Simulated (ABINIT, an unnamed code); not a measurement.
# MoSe2 (P6_3/mmc): G0W0 on several meshes in ABINIT, part 2 of 2

How does the mesh move the gap of MoSe2 (P6_3/mmc)?

ABINIT 10.8.3; PBE and many-body steps on it, plane waves. Known limits of the many-body steps: not at the basis limit; no spin-orbit coupling; coarse k mesh.

So far. Step 4 (3×3×1): The gap on the mesh goes from 0.89 eV to 1.47 eV, a correction of +0.58 eV. Step 5 (Empty states on the mesh, 6×6×2 mesh, 162 bands): On this mesh the gap is 0.893 eV.

The database entry behind the starting cell has ideal inner coordinates that were not refined, so it need not match the best structure at ambient conditions.

### Step 6. Screening, 6×6×2 mesh, 148 bands, screening to 114.3 eV

This step: RPA screening on PBE, plane waves, norm-conserving pseudopotentials.

Input file run.abi:

```
acell 3*1.0 Angstrom
rprim 
  3.287999999975 0.000000000006 0.000000000000
  -1.643999999993 2.847491527619 0.000000000000
  0.000000000000 0.000000000000 12.900000000000
ntypat 2
znucl 42 34
natom 6
typat 1 1 2 2 2 2
xred 
  0.333333333333 0.666666666667 0.250000000000
  0.666666666667 0.333333333333 0.750000000000
  0.333333333333 0.666666666667 0.625000000000
  0.666666666667 0.333333333333 0.125000000000
  0.333333333333 0.666666666667 0.875000000000
  0.666666666667 0.333333333333 0.375000000000
pp_dirpath "pseudos"
pseudos "Mo.upf, Se.upf"
ecut 48
ngkpt 6 6 2
nshiftk 1
shiftk 0 0 0
kptopt 1
chksymbreak 0
istwfk *1
occopt 1
irdwfk 1
optdriver 3
nband 148
ecuteps 4.2
inclvkb 2
awtr 1
symchi 1
indata_prefix "in"
outdata_prefix "out"
tmpdata_prefix "tmp"
```

Command:

```
$ OMP_NUM_THREADS=1 mpirun -n 4 abinit run.abi > log
```

Numbers of over 12 decimals in the logs are rounded to 6 here.

What it wrote:

```text
.Version 10.8.3 of ABINIT. v10.8.2 released Aug 2026.

 Symmetries : space group P6_3/m m c (#194); Bravais hP (primitive hexag.)
[... echo of the input left out ...]
== DATASET  1 ==================================================================
-   mpi_nproc: 4, omp_nthreads: 1 (-1 if OMP is not activated)

--- !DatasetInfo
iteration_state: {dtset: 1, }
dimensions: {natom: 6, nkpt: 14, mband: 148, nsppol: 1, nspinor: 1, nspden: 1, mpw: 12975, }
cutoff_energies: {ecut:  48.0, pawecutdg:  -1.0, }
electrons: {nelect:   1.24000000E+02, charge:   0.00000000E+00, occopt:   1.00000000E+00, tsmear:   1.00000000E-02, }

 SCREENING: Calculation of the susceptibility and dielectric matrices

 Based on a program developped by R.W. Godby, V. Olevano, G. Onida, and L. Reining.
 Incorporated in ABINIT by V. Olevano, G.-M. Rignanese, and M. Torrent.
.Using double precision arithmetic ; gwpc =  8

[... cell and pseudopotentials left out ...]
--------------------------------------------------------------------------------

 ==== K-mesh for the wavefunctions ====
 Number of points in the irreducible wedge :    14
[... list of points left out ...]
 Together with 24 symmetry operations and time-reversal symmetry
 yields    72 points in the full Brillouin Zone.

 ==== Q-mesh for the screening function ====
 Number of points in the irreducible wedge :    14
[... list of points left out ...]
 Together with 24 symmetry operations and time-reversal symmetry
 yields    72 points in the full Brillouin Zone.

 setmesh: FFT mesh size selected  =    24x   24x  100
          total number of points  =        57600

 vcoul_init : cutoff-mode = AUXILIARY_FUNCTION
 q-points for optical limit:   1
     1)      0.000010    0.000020    0.000030

- screening: taking advantage of time-reversal symmetry
- Maximum band index for partially occupied states nbvw = 62
- Remaining bands to be divided among processors   nbcw = 86
- Number of bands treated by each node ~21

 Number of electrons calculated from density =  124.0000; Expected =  124.0000
 average of density, n =  0.152139
 r_s =    1.1620
 omega_plasma =   37.6250 [eV]

 calculating chi0 at frequencies [eV] :
  1    0.000000E+00    0.000000E+00
  2    0.000000E+00    3.762497E+01

--------------------------------------------------------------------------------
  q-point number  1        q = ( 0.000000, 0.000000, 0.000000) [r.l.u.]
--------------------------------------------------------------------------------
[... chi0 elements left out ...]
 For q-point:  0.000010 0.000020 0.000030
  dielectric constant =  15.7302
  dielectric constant without local fields =  17.4368

  Average fulfillment of the sum rule on Im[epsilon] for q-point    1 :     35.30  [%]
[... wings left out ...]
  q-point number  2        q = ( 0.166667, 0.000000, 0.000000) [r.l.u.]
--------------------------------------------------------------------------------
[... chi0 elements left out ...]
  Average fulfillment of the sum rule on Im[epsilon] for q-point    2 :     36.89  [%]

 [... 12 further q-points ...]
```

This step gave:

* ε∞ with local fields, on this mesh, along the program's q direction: 15.73
* the same without local fields: 17.44
* plasma frequency: 37.62 eV
* plane waves in the screening matrix: 329

### Step 7. 6×6×2

This step: G0W0 on PBE, plane waves, norm-conserving pseudopotentials.

Edit run.abi of step 6 so:

```diff
@@ -27,8 +27,17 @@
 irdwfk 1
-optdriver 3
+optdriver 4
 nband 148
+gwcalctyp 0
+ecutsigx 48
+symsigma 1
+nkptgw 2
+kptgw 
+  0.0000000000 0.0000000000 0.0000000000
+  0.3333333333 0.3333333333 0.0000000000
+bdgw 
+  61 64
+  61 64
 ecuteps 4.2
-inclvkb 2
-awtr 1
-symchi 1
+irdscr 1
+ppmodel 1
 indata_prefix "in"
```

What it wrote:

```text
.Version 10.8.3 of ABINIT. v10.8.2 released Aug 2026.

 Symmetries : space group P6_3/m m c (#194); Bravais hP (primitive hexag.)
[... echo of the input left out ...]
== DATASET  1 ==================================================================
-   mpi_nproc: 4, omp_nthreads: 1 (-1 if OMP is not activated)

--- !DatasetInfo
iteration_state: {dtset: 1, }
dimensions: {natom: 6, nkpt: 14, mband: 148, nsppol: 1, nspinor: 1, nspden: 1, mpw: 12975, }
cutoff_energies: {ecut:  48.0, pawecutdg:  -1.0, }
electrons: {nelect:   1.24000000E+02, charge:   0.00000000E+00, occopt:   1.00000000E+00, tsmear:   1.00000000E-02, }

 SIGMA: Calculation of the GW corrections

 Based on a program developped by R.W. Godby, V. Olevano, G. Onida, and L. Reining.
 Incorporated in ABINIT by V. Olevano, G.-M. Rignanese, and M. Torrent.
.Using double precision arithmetic ; gwpc =  8

[... cell and pseudopotentials left out ...]
--------------------------------------------------------------------------------

 ==== K-mesh for the wavefunctions ====
 Number of points in the irreducible wedge :    14
[... list of points left out ...]
 Together with 24 symmetry operations and time-reversal symmetry
 yields    72 points in the full Brillouin Zone.

 ==== Q-mesh for screening function ====
 Number of points in the irreducible wedge :    14
[... list of points left out ...]
 Together with 24 symmetry operations and time-reversal symmetry
 yields    72 points in the full Brillouin Zone.

 vcoul_init : cutoff-mode = AUXILIARY_FUNCTION
 q-points for optical limit:   1
     1)      0.000010    0.000020    0.000030
 setmesh: FFT mesh size selected  =    36x   36x  160
          total number of points  =       207360

 Number of electrons calculated from density =  124.0000; Expected =  124.0000
[...]
number of omega for Sigma on real axis              0
 max omega for Sigma on real axis  [eV]           0.00
 zcut for avoiding poles [eV]                     0.10

 EPSILON^-1 parameters (SCR file):
 dimension of the eps^-1 matrix on file            329
 dimension of the eps^-1 matrix used               329
 number of plane-waves for wavefunctions         12965
 number of bands                                   148
 number of q-points in IBZ                          14
 number of frequencies                               2
 number of real frequencies                          1
 number of imag frequencies                          1

 matrix elements of self-energy operator (all in [eV])

 Perturbative Calculation

--- !SelfEnergy_ee
iteration_state: {dtset: 1, }
kpoint     : [   0.000,    0.000,    0.000, ]
spin       : 1
KS_gap     :    2.414
QP_gap     :    2.849
Delta_QP_KS:    0.434
data: !SigmaeeData |
     Band     E0 <VxcDFT>   SigX SigC(E0)      Z dSigC/dE  Sig(E)    E-E0       E
       61   8.363 -14.860 -16.784   2.116   0.807  -0.239 -14.705   0.155   8.518
       62   9.239 -16.962 -17.387   1.193   0.793  -0.261 -16.353   0.609   9.848
       63  11.653 -16.439 -12.080  -3.057   0.802  -0.247 -15.396   1.043  12.697
[...]
--- !SelfEnergy_ee
iteration_state: {dtset: 1, }
kpoint     : [   0.333,    0.333,    0.000, ]
spin       : 1
KS_gap     :    1.376
QP_gap     :    1.882
Delta_QP_KS:    0.506
data: !SigmaeeData |
     Band     E0 <VxcDFT>   SigX SigC(E0)      Z dSigC/dE  Sig(E)    E-E0       E
[...]
63  10.132 -17.561 -13.417  -2.712   0.789  -0.268 -16.431   1.129  11.262
       64  10.132 -17.561 -13.417  -2.712   0.789  -0.268 -16.431   1.129  11.262

== END DATASET(S) ==============================================================
================================================================================

 -outvars: echo values of variables after computation  --------
           etotal      0.0000000000E+00
            nband         148
             nkpt          14
          spgroup         194
 [... the other variables as echoed above ...]

 Calculation completed.
```

This step gave:

```yaml
g0w0_gap_on_the_points_computed: 1.414 eV
starting_gap_on_the_mesh: 0.8933 eV
k_of_the_valence_top: 0, 0, 0
k_of_the_conduction_bottom: 0.3333, 0.3333, 0
z_at_the_valence_top: 0.793
z_at_the_conduction_bottom: 0.789
least_direct_g0w0_gap_on_the_computed_points: 1.883 eV
```

Against G0W0 in ABINIT (3×3×1 mesh, 148 bands, screening to 114.3 eV, Godby-Needs plasmon pole), the gap moves by −0.061 eV.

### Step 8. Side by side

```csv
run,mesh,bands,screening cutoff (eV),DFT gap (eV),gap on the mesh (eV),direct (eV),ε∞ used
3×3×1,3×3×1,148,114.3,0.893,1.475,1.959,18.65
6×6×2,6×6×2,148,114.3,0.893,1.414,1.883,15.73
```

### Step 9. Outcome

* 3×3×1: 1.475 eV
* 6×6×2: 1.414 eV
* known limits: not at the basis limit; no spin-orbit coupling; coarse k mesh

What this shows: 6×6×2: −0.061 eV against 3×3×1. Bands and cutoff are finite, so the gap is not at the basis limit. The miss can reach some tenths of an eV and take either sign; the mesh is an error of its own. In the G0W0 runs levels were corrected at 2 k points alone, so a gap called «on the mesh» is the least over those, and an edge elsewhere would be missed. The 3×3×1 mesh is coarse for this cell, which bears on the long-range parts of exchange and screening. The many-body steps are scalar-relativistic: spin-orbit coupling is not in them.

[Paths, hosts, dates, memory and timing lines, banners, echoed tables and standing remarks are left out of the program output.]

[Logs are printed without paths, hosts, clocks, repeated set-up lines and the standing remarks that a program may print on its own settings, such as how far it seeks lower states.]

[Runs of the session that timed out or met a known fault of the program may be left out.]

[Hosts, paths, dates, database ids (printed as entryN), source tags and the programs' standing remarks are cut or masked in the printed files.]

[G0W0 gaps are taken among the corrected bands and points alone; a level outside them can change the order at an edge.]

[Where the unnamed code stands beside ABINIT at settings called matched, ABINIT's density can come from a denser mesh and the files from another edition; pairs whose starting gaps differed by over 0.03 eV were left out, so agreement reads better than it is.]
